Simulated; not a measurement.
# The substitutional impurity Br_C in SiC (P6_3mc) at charge −1, part 2 of 2

How does the lattice of SiC (P6_3mc) respond to Br_C at charge −1, and which states lie at the filling edge? The model is a cell of 108 host atoms with 1 C taken out and 1 Br put in.

Plane-wave PAW DFT, r2SCAN; relaxation and single points of a defect supercell at fixed charge in a uniform background.

So far. Step 2 (Relaxation, r2SCAN): Among the atoms that came to bonding distance: Si51–Si37 2.55 Å (from 3.08); Si51–Si49 2.52 Å (from 3.08); Si51–Si85 2.56 Å (from 3.08).

## 3. Single point on the relaxed structure

Level of this step: plane-wave PAW DFT, r2SCAN; single point of a charged defect supercell on the structure relaxed with r2SCAN; PAW set soft_1.

The relaxed structure is kept and the sampling changed to a 2×2×2 shifted mesh. This run also reports how far each state near the gap is spread.

The sampling is now a 2×2×2 shifted mesh.

The input, qm1.point/input.yaml:

```yaml
crystal:
  checkpoint: "../qm1.relax.run"
  host: checkpoint
total_charge: -1
basis:
  ecutwfc: 500
  xc_grid: 2
hamiltonian:
  xc: r2scan
  pseudopotentials: { kind: paw, paw: { folder: soft_1 } }
kpoints:
  mp_grid: { grid: [2, 2, 2], shift: [0.5, 0.5, 0.5] }
scf:
  occupations: { method: fermi_dirac, width: 0.01 }
  max_iter: 60
output:
  forces: true
  eigenvalues: true
  charged_corrections:
    epsilon: [7.09, 7.09, 7.35]
    static_epsilon: [10.43, 10.43, 10.95]
    defect_position: [0.555556, 0.444444, 0.541528]
  eigenstates: { localisation: true }
  populations: true
  band_densities: [{ bands: [v1, v1] }, { bands: [c1, c1] }]
  write_density: true
  write_potential: true
  volumetric_format: npy
  elf: true
checkpoint:
  read: "../qm1.relax.run"
  write: "../qm1.point.run"
  compress: false
  write_wavefunctions: false
  write_every: 100000
```

Command:

```sh
dft run input.yaml --threads 8 --pin off --max-ram 15073MiB --backend cpu --events-out ev --progress --plain --runs-dir out
```

Numbers of over 12 decimals in the logs are rounded to 6 here.

The program printed:

```text
[...]
crystal.checkpoint: the structure is that of <dir>, a `relax` run, at its step 14: its result, under r2scan at a charge of -1 e; 108 atoms read, 0 with a starting moment; crystal.structure_sha256 for this input is
[...]
Crystal: 108 atoms, lattice volume = 1116.095 Å³
Basis set: ecut = 500 eV, 28399 PW (Γ), exchange–correlation on 144×144×240 points (8 copies of the dense FFT grid, shifted against one another)
Bands: 326, of which v1, the nominal top of the filled ones, is band 218 counted from 1 (217 counted from 0)
Symmetry: 1 space group operations
[...]
k-points: 4 of 8 (time reversal used)
[...]
SCF iter   7: F=-50652.656944 eV  HF=-50652.656944 eV  |F-HF|=3.10e-8  |Δ(HF+E_count)|=   2.74e-8  Δρ=1.96e-6  dr2=6.81e-8  dr2_τ=3.38e-9  ethr=2.29e-11  ⟨swp⟩=14.2  Hψ=11468  notcnv=0
SCF 1 converged in 7 iterations: F = -50652.656944 eV  dr2 = 6.81e-8
[...]
SCF converged after 7 iterations
Free energy (F): -50652.656944 eV
[...]
Internal energy: -50652.656906 eV  (E = F + TS)
E sigma→0 (E₀):  -50652.656925 eV
Entropy (-TS):   -0.000039 eV (-0.000 meV/atom)
Fermi energy:    12.005913 eV
[...]
--- Forces (eV/Å), atoms counted from 1 ---
  atom   1  Si     0.02367437     0.02375911     0.07991735
  atom   2  Si    -0.01819856    -0.00846430     0.06164522
  [... 8 atoms left out ...]
  atom  11  C     -0.11965022     0.10351489    -0.11423596
  [... 35 atoms left out ...]
  atom  47  C      0.05982213    -0.03281517    -0.07859478
  [... 3 atoms left out ...]
  atom  51  Si     0.03779989     0.00953957     0.34885021
  [... 1 atom left out ...]
  atom  53  Si     0.05146092    -0.00187357     0.03719099
  [... 3 atoms left out ...]
  atom  57  C     -0.17434270     0.07492251    -0.09862339
  [... 1 atom left out ...]
  atom  59  Br     0.15374498    -0.08954537     0.03181312
  [... 29 atoms left out ...]
  atom  89  Si     0.07286444    -0.12854787    -0.00253307
  [... 5 atoms left out ...]
  atom  95  C      0.10506136    -0.02977911    -0.16365021
  [... 5 atoms left out ...]
  atom 101  Si     0.02583213    -0.03423315     0.01678850
  [... 5 atoms left out ...]
  atom 107  C     -0.16764034     0.04712715    -0.11359149
  [... 1 atom left out ...]
  max |Σ_I F_I| component: 2.97e-2 eV/Å
[...]
F Makov-Payne    = n/a  (the rows are of the electrons' constant alone; dft place-levels tells what screens the charge)
[...]
--- Band table (eV) ---
[...]
[... further k-points left out ...]
--- Löwdin populations: 108 sites ---
  site symbol       q [e]
     0     Si      2.9376
     1     Si      2.9413
  [... 8 atoms left out ...]
    10      C      4.9849
  [... 35 atoms left out ...]
    46      C      4.9990
  [... 3 atoms left out ...]
    50     Si      3.2499
  [... 1 atom left out ...]
    52     Si      3.0104
  [... 3 atoms left out ...]
    56      C      4.9814
  [... 1 atom left out ...]
    58     Br      6.7781
  [... 29 atoms left out ...]
    88     Si      3.3118
  [... 5 atoms left out ...]
    94      C      4.9998
  [... 5 atoms left out ...]
   100     Si      3.0107
  [... 5 atoms left out ...]
   106      C      4.9851
  [... 1 atom left out ...]
  spilling = 0.011075 (of n_electrons = 436.000000)
--- Band densities, each state counted as filled ---
  window                                       electrons  max residual (eV)  cut levels
  bands: [v1, v1]                               2.000000             1.5e-9           0
  bands: [c1, c1]                               2.000000             3.0e-4           0
```

The job ended after 2.4 min (8 threads of Arm Neoverse V1, shared host; peak memory 8.2 GiB; 18 min of CPU time).

The column dr2 measures how far the density is from self-consistency, as an energy; F and HF (Harris–Foulkes) agree once it is small.

Under r2SCAN at a 2×2×2 shifted mesh the largest force component on this structure is 0.35 eV/Å, so it isn't at rest in these settings.

From eigenstates.tsv, first k-point; energies on the run's zero. The participation number counts the atoms that a state is spread over, of 108; bands count from 0.

| spin | band | energy (eV) | occupation | participation | largest share on | share |
| --- | --- | --- | --- | --- | --- | --- |
| both | 212 | 9.000 | 2.00 | 72.0 | C103 | 0.03 |
| both | 213 | 9.053 | 2.00 | 68.5 | C21 | 0.03 |
| both | 214 | 9.153 | 2.00 | 69.6 | C43 | 0.04 |
| both | 215 | 9.256 | 2.00 | 65.9 | C67 | 0.04 |
| both | 216 | 11.337 | 2.00 | 23.5 | Si89 | 0.15 |
| both | 217 | 11.898 | 2.00 | 34.6 | Si51 | 0.10 |
| both | 218 | 12.378 | 0.00 | 66.1 | Si88 | 0.03 |
| both | 219 | 12.425 | 0.00 | 68.1 | Si76 | 0.03 |
| both | 220 | 12.769 | 0.00 | 58.8 | Si101 | 0.06 |
| both | 221 | 12.854 | 0.00 | 88.4 | Si53 | 0.03 |
| both | 222 | 13.123 | 0.00 | 70.5 | Si53 | 0.05 |

Under r2SCAN at the first k-point of a 2×2×2 shifted mesh, the highest filled state is spread over 35 of 108 atoms, and the lowest empty one, 0.48 eV above it, is spread over 66 of 108 atoms.

Valence electrons by atom (Löwdin), nearest atoms first, with the excess over far atoms of the same element, which can also hold differences between inequivalent host sites (the log counts sites from 0):

| atom | distance from the centre (Å) | electrons | excess |
| --- | --- | --- | --- |
| Br59 | 0.05 | 6.778 | - |
| Si101 | 2.26 | 3.011 | 0.064 |
| Si53 | 2.27 | 3.010 | 0.064 |
| Si51 | 2.58 | 3.250 | 0.303 |
| Si89 | 2.62 | 3.312 | 0.365 |
| C95 | 3.09 | 5.000 | 0.013 |
| C47 | 3.09 | 4.999 | 0.012 |
| C107 | 3.10 | 4.985 | -0.002 |

Smooth density of the highest filled band in the ac plane at fractional y = 0.444, through the centre, with atoms of Si and C and Br within 0.45 Å of it.

Ten steps, logarithmic in the rise over the least value, from '0' (0.00 Å⁻³) to '9' (0.17 Å⁻³), each cell a mean:
```
00000000000011110000000000
00000000001211111110000000
00000000123210100122100000
00000001232245554223310000
00000012211578987521221111
00000011211579998520111111
00000011222135654211001111
00110000012334444321000000
01111000000123333210000111
00011111111233211100002210
21013332111355301000013443
32013421111121132101234654
32101100111112221011222222
22100000001111110011110001
11000000000000111001110011
00122100001121012100000000
01122000011221012110000000
00000000000000000000000000
00000111000001000000000100
00000000000011000000000000
00000000000000000000000000
00000000000000000000000000
00000000000000000000000000
00000000000000000000000000
```
Columns run along a (9.2 Å), rows up along c (15.1 Å). Atoms in or near the plane, at fractional coordinates: Si at (0.22, 0.33), Si at (0.22, 0.67), C at (0.22, 0.21), C at (0.21, 0.54), Si at (0.55, 0.33), Si at (0.55, 0.71), C at (0.56, 0.21), Br at (0.56, 0.54), Si at (0.89, 0.33), Si at (0.89, 0.67), C at (0.89, 0.21), C at (0.89, 0.55).

Smooth density of the lowest empty band in the ac plane at fractional y = 0.444, through the centre, with atoms of Si and C and Br within 0.45 Å of it.

Ten steps, logarithmic in the rise over the least value, from '0' (0.01 × 1e-2 Å⁻³) to '9' (1.08 × 1e-2 Å⁻³), each cell a mean:
```
64678888864567776646888888
53456666541234454434567766
21122222233211211123322322
34432101244334443345542112
33333222222467776444443322
00011221100367886410122221
12210111010024443221001100
00000000001234444321111000
21134433210134554222344443
10134542000134443211234543
21003444321355322100135643
32223565422244321001246764
22112223332123442112333332
31246676542356665323567765
42367887632578887532578876
55556665445777667665677665
77777545666777557777776457
77777555556677556787776556
56667788645677777666578875
88756899888877898877679988
99865567899974467898765568
78752025688763135677641246
66544555555554455654445555
64678888865777777655788887
```
Columns run along a (9.2 Å), rows up along c (15.1 Å). Atoms in or near the plane, at fractional coordinates: Si at (0.22, 0.33), Si at (0.22, 0.67), C at (0.22, 0.21), C at (0.21, 0.54), Si at (0.55, 0.33), Si at (0.55, 0.71), C at (0.56, 0.21), Br at (0.56, 0.54), Si at (0.89, 0.33), Si at (0.89, 0.67), C at (0.89, 0.21), C at (0.89, 0.55).

Valence density in the ac plane at fractional y = 0.444, through the centre, with atoms of Si and C and Br within 0.45 Å of it. It is the smooth field of the valence electrons, not physical close to the nuclei.

Ten even steps from '0' (0.0 e/Å³) to '9' (1.6 e/Å³), each cell a mean:
```
11110000011100000111100000
11100000011100000011100000
23310000133210000233200001
34320000134310001234210001
11110000011111111111100000
11100000011112222111000000
22221111222221012222211111
22222001222221112222221012
10111111100011111000111111
00013553100024553100025642
11137996210255136310159994
21136886311246456210147874
11111121110012221000011111
11100000011000000000000000
22221111122211111222111111
22222002222221012222221012
11111111110111111111111111
00013553100014552100024542
11126997310148995211259984
21136886321247885311258874
11111221111111111111111211
11100000011100000011000000
23310000133210000233200001
34420000234310001244210001
```
Columns run along a (9.2 Å), rows up along c (15.1 Å). Atoms in or near the plane, at fractional coordinates: Si at (0.22, 0.33), Si at (0.22, 0.67), C at (0.22, 0.21), C at (0.21, 0.54), Si at (0.55, 0.33), Si at (0.55, 0.71), C at (0.56, 0.21), Br at (0.56, 0.54), Si at (0.89, 0.33), Si at (0.89, 0.67), C at (0.89, 0.21), C at (0.89, 0.55).

From the caveats of place-levels on the r2SCAN run of this state at a 2×2×2 shifted mesh, each cut to its opening words:

- charge −1: it parts from the run at its places by a charge that spreads by about 1.7 Å along one vector (1.4 Å or more is wide), by the spins about the atoms, where the [...]
- charge −1: a band-filling correction moves a carrier to the host's band edge, which changes its energy by -0.013 eV
- charge −1: its alignment with the host at atomic sites is doubtful: the mean over the far sites moves by -0.0716 eV from their farther parts to their nearer, more than [...]
- charge −1: the host's ions (past the first shell or, of a walk that freed a part, those that it held) aren't shown at rest: they stand up to 0.133 Å off their sites, 2.47 [...]
- charge −1: its sublattices stand up to 0.0334 Å off the host's, which by the two runs' forces adds about +0.01 eV to its energy against the host's, and moves the band [...]

## 4. Results

| Property | Result |
| --- | --- |
| charge | −1 |
| total moment | none, the run has no spin polarisation |
| energy gained in the first finished relaxation of this state as set up | 13.56 eV, from the randomly displaced start |
| largest displacement from the ideal sites | 0.73 Å |
| neighbours of Br59 | Si 2.29, Si 2.29, Si 2.54, Si 2.61, C 3.07, C 3.07, C 3.10, C 3.10, C 3.10, C 3.10, C 3.11 Å |
| move of Br59 off its site | 0.05 Å |
| highest filled state at the first k-point | spread over 35 of 108 atoms |
| lowest empty state at the first k-point | 0.48 eV above it, spread over 66 of 108 atoms |

At charge −1 the cell relaxes by 13.56 eV from its start (a figure that depends in part on that start) in its first finished relaxation; after the last one (r2SCAN) atoms stand up to 0.73 Å from the ideal sites; at the first k-point the highest filled state is spread over 35 of 108 atoms and the lowest empty one lies 0.48 eV above it. place-levels (r2SCAN) holds charge −1 at 0 μB (lowest) and 2 μB (0.15 eV over the lowest), and puts (0/−1) at 2.55 eV (with band filling) above the valence top, with a gap of 2.37 eV. The energy fell by 13.559 eV from the randomly displaced start; against the sites as typed, Si89 ends farthest off, by 0.73 Å. Against a neutral run at the same places, place-levels reads the difference in charge as wide (1.75 Å where it is widest against the cell, wide from 1.39 Å); the carrier so read can be that of either run. Under r2SCAN at a 2×2×2 shifted mesh, the place-levels run that reads this state adds a band-filling term of -0.01 eV, which it does where it finds carriers beyond a band edge of the host. Keep in mind: r2SCAN makes the gap too small and tends to spread out bound carriers; force components of up to 0.35 eV/Å remain in a run at the final settings.

[Logs are printed without paths, hosts, clocks, repeated set-up lines and the standing remarks that a program may print on its own settings, such as how far it seeks lower states.]

[Hosts, paths, dates, database ids (printed as entryN), source tags and the programs' standing remarks are cut or masked in the printed files.]

[A defect's name tells the site on which it was built; relaxed atoms can leave that site.]

[For some hosts the program warned that the k-mesh of the response run may be too coarse for force constants and the static dielectric constant; such warnings are not shown here.]
